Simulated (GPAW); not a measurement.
## Cost against accuracy in the optics of VN2

Settings are changed, step by step, from a base run on VN2.

Method: DFT, PBE, plane-wave PAW (GPAW data sets), scalar-relativistic, RPA, optical limit, in GPAW 26.7.0.

Report form: the programs' logs are mostly left out.

**1. The starting structure**

It takes space group I4/mcm (No. 140, tetragonal). The conventional cell has a = 4.301 Å, b = 4.301 Å, c = 4.983 Å, α = 90.00°, β = 90.00°, γ = 90.00°. Nearest to V lie 8 N at 2.13 Å. N has 1 N at 1.40 Å and 4 V at 2.13 Å nearest. Farther neighbours and most contacts between anions are not listed.

**2. Ground state**

The self-consistent density comes first; it also tells whether there is a gap, which decides the occupations and the need for a Drude term.

This step: DFT, PBE, plane-wave PAW (GPAW data sets), scalar-relativistic, ground state (GPAW 26.7.0).

Contents of gs.py:

```python
from ase import Atoms
from ase.dft.bandgap import bandgap
from gpaw import GPAW, PW, FermiDirac

atoms = Atoms(['V', 'V', 'N', 'N', 'N', 'N'],
              cell=[[-2.15075000, 2.15075000, 2.49135000],
                    [2.15075000, -2.15075000, 2.49135000],
                    [2.15075000, 2.15075000, -2.49135000]],
              scaled_positions=[[0.75000000, 0.75000000, 0.00000000],
                                [0.25000000, 0.25000000, 0.00000000],
                                [0.38490000, 0.11510000, 0.50000000],
                                [0.88490000, 0.38490000, 0.26980000],
                                [0.61510000, 0.88490000, 0.50000000],
                                [0.11510000, 0.61510000, 0.73020000]],
              pbc=[True, True, True])
atoms.set_initial_magnetic_moments([2.0, 2.0, 0.0, 0.0, 0.0, 0.0])
atoms.calc = GPAW(mode=PW(400), xc='PBE', kpts={'size': (7, 7, 7), 'gamma': True},
                  occupations=FermiDirac(0.05), maxiter=150, txt='gs.txt')
print('energy (eV)', atoms.get_potential_energy())
print('Fermi level (eV)', atoms.calc.get_fermi_level())
print('valence electrons', atoms.calc.get_number_of_electrons())
print('gap (eV)', bandgap(atoms.calc, output=None)[0])
print('direct gap (eV)', bandgap(atoms.calc, direct=True, output=None)[0])
print('moments', atoms.get_magnetic_moments().round(3).tolist())
atoms.calc.write('gs.gpw')
```

Command:

```bash
$ OMP_NUM_THREADS=1 python gs.py
```

Run time: 2.5 min. Hardware: 1 thread of Arm Neoverse N1, shared host; peak memory 0.21 GiB.

Read-outs, printed or worked out from the files:

* energy: -45.06 eV
* Fermi energy: 12.71 eV
* electrons: 46

There are states at the Fermi level within the smearing, so the occupations stay smeared and the carriers get a Drude term.

**3. Bands for the response**

At the fixed density, many empty bands are solved on the mesh of the response, since the spectrum sums over them.

This step: DFT, PBE, plane-wave PAW (GPAW data sets), scalar-relativistic, bands at fixed density (GPAW 26.7.0).

Contents of nscf.py:

```python
from ase.dft.bandgap import bandgap
from gpaw import GPAW, FermiDirac

calc = GPAW('gs.gpw').fixed_density(kpts={'size': (10, 10, 10), 'gamma': True}, nbands=57, convergence={'bands': 51},
                                    occupations=FermiDirac(0.05), txt='nscf.txt')
print('gap (eV)', bandgap(calc, output=None)[0])
print('direct gap (eV)', bandgap(calc, direct=True, output=None)[0])
calc.write('full.gpw', mode='all')
```

Command:

```bash
$ OMP_NUM_THREADS=1 python nscf.py
```

The job ended after 8.3 min (1 thread; peak memory 0.44 GiB).

**4. Dielectric function, RPA**

Local fields let the induced charge screen the field inside the cell, which as a rule lowers ε, most along directions where the density is uneven.

This step: DFT, PBE, plane-wave PAW (GPAW data sets), scalar-relativistic, RPA, optical limit (GPAW 26.7.0).

Contents of df.py:

```python
from gpaw.response.df import DielectricFunction

df = DielectricFunction('full.gpw', frequencies={'type': 'nonlinear', 'domega0': 0.03, 'omega2': 8},
                        ecut=50,
                        eta=0.2,
                        nbands=51,
                        rate=0.03,
                        txt='df.txt')
for direction in ['x', 'z']:
    df.get_dielectric_function(xc='RPA', direction=direction, filename=f'df_{direction}.csv')
```

Command:

```bash
$ OMP_NUM_THREADS=1 python df.py
```

Elapsed: 2 min, on 1 thread; peak memory 0.3 GiB.

Sum at mesh points, not converged in k. The Im ε by photon energy; read off at these points:

| photon energy (eV) | E ∥ x | E ∥ z |
| --- | --- | --- |
| 0.5 | 10.6 | 28.0 |
| 1.0 | 10.2 | 22.8 |
| 1.5 | 8.30 | 12.9 |
| 2.0 | 8.36 | 10.4 |
| 2.5 | 12.5 | 12.7 |
| 3.0 | 15.1 | 12.6 |
| 3.5 | 17.2 | 13.8 |
| 4.0 | 15.8 | 11.9 |
| 4.5 | 13.0 | 8.38 |
| 5.0 | 10.6 | 8.52 |
| 5.5 | 10.5 | 9.25 |
| 6.0 | 10.6 | 8.74 |
| 6.5 | 8.76 | 7.56 |
| 7.0 | 6.33 | 5.23 |
| 7.5 | 5.48 | 3.56 |
| 8.0 | 4.96 | 2.65 |
| 8.5 | 4.18 | 2.09 |
| 9.0 | 3.33 | 1.86 |
| 9.5 | 2.78 | 1.81 |
| 10.0 | 2.20 | 1.70 |
| 10.5 | 1.79 | 1.70 |
| 11.0 | 1.67 | 1.29 |
| 11.5 | 1.54 | 1.24 |
| 12.0 | 1.71 | 1.85 |
| 12.5 | 2.80 | 1.40 |
| 13.0 | 3.66 | 1.23 |
| 13.5 | 3.35 | 1.39 |
| 14.0 | 2.83 | 2.47 |
| 14.5 | 2.57 | 4.41 |
| 15.0 | 2.20 | 3.78 |
| 15.5 | 1.95 | 3.14 |
| 16.0 | 1.72 | 2.50 |
| 16.5 | 1.75 | 2.09 |
| 17.0 | 1.68 | 1.69 |
| 17.5 | 1.53 | 1.50 |
| 18.0 | 1.59 | 1.31 |
| 18.5 | 1.63 | 1.39 |
| 19.0 | 1.39 | 1.47 |
| 19.5 | 1.33 | 1.57 |

**5. Fewer bands**

Transitions reach only as high as the empty bands summed, and the bands left out also lower the static response.

Edit df.py of step 4 so:

```diff
@@ -5,6 +5,6 @@
                         eta=0.2,
-                        nbands=51,
+                        nbands=32,
                         rate=0.03,
                         txt='df.txt')
-for direction in ['x', 'z']:
+for direction in ['x']:
     df.get_dielectric_function(xc='RPA', direction=direction, filename=f'df_{direction}.csv')
```

Command:

```bash
$ OMP_NUM_THREADS=1 python df.py
```

It took 66 s on 1 thread; peak memory 0.3 GiB.

The runs together. The Im ε by photon energy; read off at these points:

| photon energy (eV) | base run | fewer bands |
| --- | --- | --- |
| 1.0 | 10.2 | 10.1 |
| 2.0 | 8.36 | 8.20 |
| 3.0 | 15.1 | 14.6 |
| 3.5 | 17.2 | 16.7 |
| 3.6 | 17.1 | 16.6 |
| 4.0 | 15.8 | 15.2 |
| 5.0 | 10.6 | 10.2 |
| 6.0 | 10.6 | 10.3 |
| 7.0 | 6.33 | 6.23 |
| 8.0 | 4.96 | 4.67 |
| 9.0 | 3.33 | 2.94 |
| 10.0 | 2.20 | 1.77 |
| 11.0 | 1.67 | 0.779 |
| 12.0 | 1.71 | 0.384 |
| 13.0 | 3.66 | 0.241 |
| 14.0 | 2.83 | - |
| 15.0 | 2.20 | - |
| 16.0 | 1.72 | - |
| 17.0 | 1.68 | - |
| 18.0 | 1.59 | - |
| 19.0 | 1.39 | - |

**6. What came out**

**Reading.** The carriers' damping of 0.03 eV is typed, not computed; it shapes the response at the lowest energies. The magnetic state comes from one start and need not be the lowest. In this version of GPAW the matrix elements of the optical limit are incomplete, which can lower ε − 1 by up to a tenth where first-row anions or d states rule, and shift it by more in d metals. GPAW's carrier term has the form −ωp²/(ω + i·rate)², which damps like twice the rate and fails at low energy, so the curves leave the lowest energies out. In the base run the sum runs over mesh points 0.21 Å⁻¹ apart with no interpolation, so peaks are partly noise of the mesh, and the Drude plasma energy, a sum over the Fermi surface, isn't converged.

[Machine, clock and banner lines and Python warnings are left out of the logs.]

[Logs are printed without paths, hosts, clocks, repeated set-up lines and the standing remarks that a program may print on its own settings, such as how far it seeks lower states.]

[Hosts, paths, dates, database ids (printed as entryN), source tags and the programs' standing remarks are cut or masked in the printed files.]
